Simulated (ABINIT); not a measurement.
**BaO (Fm-3m): G0W0 in ABINIT against the bands in the screening**

How does the gap of BaO (Fm-3m) converge in the bands in the screening?

Program: ABINIT 10.8.3. Level of theory: LDA and many-body steps on it, plane waves. Results are calculated unless marked as measured.

Report form: the programs' logs are mostly left out.

The database entry behind the starting cell differs from later determinations by our own check (about 0.7 % short), so it need not match the best structure at ambient conditions.

**1. Set-up**

The structure is cubic, space group Fm-3m (No. 225). Conventional cell: a = 5.500 Å, b = 5.500 Å, c = 5.500 Å, α = 90.00°, β = 90.00°, γ = 90.00°. Ba has 6 O at 2.75 Å nearest. Nearest to O lie 6 Ba at 2.75 Å. Farther neighbours and most contacts between anions are not listed.

The cell and positions come from the Crystallography Open Database and are kept as given unless a step says otherwise. Spin-orbit coupling is left out unless a step names it.

**2. Screening, 4×4×4 mesh, 16 bands, screening to 106.1 eV**

This step: ABINIT 10.8.3; RPA screening on LDA, plane waves, norm-conserving pseudopotentials.

The RPA dielectric matrix is built and inverted for each q.

Input file run.abi:

```
acell 3*1.0 Angstrom
rprim 
  -0.000000000000 2.750000000000 2.750000000000
  2.750000000000 -0.000000000000 2.750000000000
  2.750000000000 2.750000000000 -0.000000000000
ntypat 2
znucl 56 8
natom 2
typat 1 2
xred 
  0.000000000000 0.000000000000 0.000000000000
  0.500000000000 0.500000000000 0.500000000000
pp_dirpath "pseudos"
pseudos "Ba.upf, O.upf"
ecut 36
ngkpt 4 4 4
nshiftk 1
shiftk 0 0 0
kptopt 1
chksymbreak 0
istwfk *1
occopt 1
irdwfk 1
optdriver 3
nband 16
ecuteps 3.9
inclvkb 2
awtr 1
symchi 1
indata_prefix "in"
outdata_prefix "out"
tmpdata_prefix "tmp"
```

Command:

```
> OMP_NUM_THREADS=1 mpirun -n 4 abinit run.abi > log
```

The job ended after 2.8 s (4 MPI ranks of Arm Neoverse V2, shared host; peak memory 0.11 GiB).

Numbers from this step:

| Item | Value |
| --- | --- |
| ε∞ with local fields, on this mesh, along the program's q direction | 4.264 |
| the same without local fields | 4.657 |
| plasma frequency | 23.03 eV |
| plane waves in the screening matrix | 113 |

Local fields lower ε∞ by 8 %. On a Γ-centred mesh this coarse the value itself is usually too large, while a short band sum pulls it down.

**3. 16 bands**

The self-energy is evaluated for the states that the input lists, and the levels follow from it, in one-shot runs by the linearised quasiparticle equation.

This step: G0W0 on LDA, plane waves, norm-conserving pseudopotentials.

run.abi: that of step 2 with these lines changed.

```diff
@@ -23,8 +23,17 @@
 irdwfk 1
-optdriver 3
-nband 16
+optdriver 4
+nband 31
+gwcalctyp 0
+ecutsigx 36
+symsigma 1
+nkptgw 2
+kptgw 
+  0.5000000000 0.5000000000 0.0000000000
+  0.0000000000 0.0000000000 0.0000000000
+bdgw 
+  6 10
+  6 12
 ecuteps 3.9
-inclvkb 2
-awtr 1
-symchi 1
+irdscr 1
+ppmodel 1
 indata_prefix "in"
```

It took 2.9 s on 4 MPI ranks; peak memory 0.15 GiB; 11 s of CPU time.

Numbers from this step:

```yaml
g0w0_gap_on_the_points_computed: 3.427 eV
starting_gap_on_the_mesh: 1.801 eV
k_of_the_valence_top: 0.5, 0.5, 0
k_of_the_conduction_bottom: 0.5, 0.5, 0
z_at_the_valence_top: 0.756
z_at_the_conduction_bottom: 0.848
least_direct_g0w0_gap_on_the_computed_points: 3.427 eV
```

The gap on the mesh goes from 1.80 eV to 3.43 eV, a correction of +1.63 eV.

**4. Screening, 4×4×4 mesh, 31 bands, screening to 106.1 eV**

This step: RPA screening on LDA, plane waves, norm-conserving pseudopotentials.

run.abi: that of step 3 with these lines changed.

```diff
@@ -23,17 +23,8 @@
 irdwfk 1
-optdriver 4
+optdriver 3
 nband 31
-gwcalctyp 0
-ecutsigx 36
-symsigma 1
-nkptgw 2
-kptgw 
-  0.5000000000 0.5000000000 0.0000000000
-  0.0000000000 0.0000000000 0.0000000000
-bdgw 
-  6 10
-  6 12
 ecuteps 3.9
-irdscr 1
-ppmodel 1
+inclvkb 2
+awtr 1
+symchi 1
 indata_prefix "in"
```

The job ended after 4.3 s (4 MPI ranks; peak memory 0.47 GiB; 17 s of CPU time).

This step gave:

```
ε∞ with local fields, on this mesh, along the program's q direction : 4.337
the same without local fields                                       : 4.801
plasma frequency                                                    : 23.03 eV
plane waves in the screening matrix                                 : 113
```

**5. 31 bands**

This step: G0W0 on LDA, plane waves, norm-conserving pseudopotentials.

run.abi: that of step 4 with these lines changed.

```diff
@@ -23,8 +23,17 @@
 irdwfk 1
-optdriver 3
+optdriver 4
 nband 31
+gwcalctyp 0
+ecutsigx 36
+symsigma 1
+nkptgw 2
+kptgw 
+  0.5000000000 0.5000000000 0.0000000000
+  0.0000000000 0.0000000000 0.0000000000
+bdgw 
+  6 10
+  6 12
 ecuteps 3.9
-inclvkb 2
-awtr 1
-symchi 1
+irdscr 1
+ppmodel 1
 indata_prefix "in"
```

The job ended after 2.9 s (4 MPI ranks; peak memory 0.15 GiB).

Numbers from this step:

```
G0W0 gap on the points computed              : 3.112 eV
starting gap on the mesh                     : 1.801 eV
k of the valence top                         : 0.5, 0.5, 0
k of the conduction bottom                   : 0.5, 0.5, 0
Z at the valence top                         : 0.776
Z at the conduction bottom                   : 0.848
least direct G0W0 gap on the computed points : 3.112 eV
```

Against the run before, the gap moves by −0.315 eV.

**6. Screening, 4×4×4 mesh, 63 bands, screening to 106.1 eV**

This step: RPA screening on LDA, plane waves, norm-conserving pseudopotentials.

run.abi: that of step 5 with these lines changed.

```diff
@@ -23,17 +23,8 @@
 irdwfk 1
-optdriver 4
-nband 31
-gwcalctyp 0
-ecutsigx 36
-symsigma 1
-nkptgw 2
-kptgw 
-  0.5000000000 0.5000000000 0.0000000000
-  0.0000000000 0.0000000000 0.0000000000
-bdgw 
-  6 10
-  6 12
+optdriver 3
+nband 63
 ecuteps 3.9
-irdscr 1
-ppmodel 1
+inclvkb 2
+awtr 1
+symchi 1
 indata_prefix "in"
```

The job ended after 7.3 s (4 MPI ranks; peak memory 0.56 GiB; 29 s of CPU time).

Numbers from this step:

| Item | Value |
| --- | --- |
| ε∞ with local fields, on this mesh, along the program's q direction | 4.348 |
| the same without local fields | 4.826 |
| plasma frequency | 23.03 eV |
| plane waves in the screening matrix | 113 |

**7. 63 bands**

This step: G0W0 on LDA, plane waves, norm-conserving pseudopotentials.

run.abi: that of step 6 with these lines changed.

```diff
@@ -23,8 +23,17 @@
 irdwfk 1
-optdriver 3
-nband 63
+optdriver 4
+nband 31
+gwcalctyp 0
+ecutsigx 36
+symsigma 1
+nkptgw 2
+kptgw 
+  0.5000000000 0.5000000000 0.0000000000
+  0.0000000000 0.0000000000 0.0000000000
+bdgw 
+  6 10
+  6 12
 ecuteps 3.9
-inclvkb 2
-awtr 1
-symchi 1
+irdscr 1
+ppmodel 1
 indata_prefix "in"
```

It took 2.9 s on 4 MPI ranks; peak memory 0.15 GiB; 11 s of CPU time.

Numbers from this step:

* G0W0 gap on the points computed: 2.984 eV
* starting gap on the mesh: 1.801 eV
* k of the valence top: 0.5, 0.5, 0
* k of the conduction bottom: 0.5, 0.5, 0
* least direct G0W0 gap on the computed points: 2.984 eV

Against the run before, the gap moves by −0.128 eV.

**8. Side by side**

Times are wall times on 4 MPI ranks of Arm Neoverse V2, shared host, good to a factor of about two. A run's time includes the screening step that it read.

| run | mesh | bands | screening cutoff (eV) | DFT gap (eV) | gap on the mesh (eV) | direct (eV) | ε∞ used | time |
| --- | --- | --- | --- | --- | --- | --- | --- | --- |
| 16 bands | 4×4×4 | 31 | 106.1 | 1.801 | 3.427 | 3.427 | 4.26 | 5.6 s |
| 31 bands | 4×4×4 | 31 | 106.1 | 1.801 | 3.112 | 3.112 | 4.34 | 7.2 s |
| 63 bands | 4×4×4 | 31 | 106.1 | 1.801 | 2.984 | 2.984 | 4.35 | 10 s |

**9. What came out**

| Quantity | Value |
| --- | --- |
| 16 bands | 3.427 eV |
| 31 bands | 3.112 eV |
| 63 bands | 2.984 eV |
| known limits | not at the basis limit; no spin-orbit coupling; coarse k mesh |

What this shows: The setting moved: bands in the screening. From 16 bands to 63 bands the gap moves by −0.44 eV. The last step still moves it by −0.128 eV. Bands and screening cutoff are coupled, so a series along one setting does not show full convergence. Bands and cutoff are finite, so the gap is not at the basis limit. The miss can reach some tenths of an eV and take either sign; the mesh is an error of its own. In the G0W0 runs levels were corrected at 2 k points alone, so a gap called «on the mesh» is the least over those, and an edge elsewhere would be missed. The 4×4×4 mesh is coarse for this cell, which bears on the long-range parts of exchange and screening. The many-body steps are scalar-relativistic: spin-orbit coupling is not in them.

[Paths, hosts, dates, memory and timing lines, banners, echoed tables and standing remarks are left out of the program output.]

[Logs are printed without paths, hosts, clocks, repeated set-up lines and the standing remarks that a program may print on its own settings, such as how far it seeks lower states.]

[Runs of the session that timed out or met a known fault of the program may be left out.]

[Hosts, paths, dates, database ids (printed as entryN), source tags and the programs' standing remarks are cut or masked in the printed files.]

[G0W0 gaps are taken among the corrected bands and points alone; a level outside them can change the order at an edge.]

[Where the unnamed code stands beside ABINIT at settings called matched, ABINIT's density can come from a denser mesh and the files from another edition; pairs whose starting gaps differed by over 0.03 eV were left out, so agreement reads better than it is.]
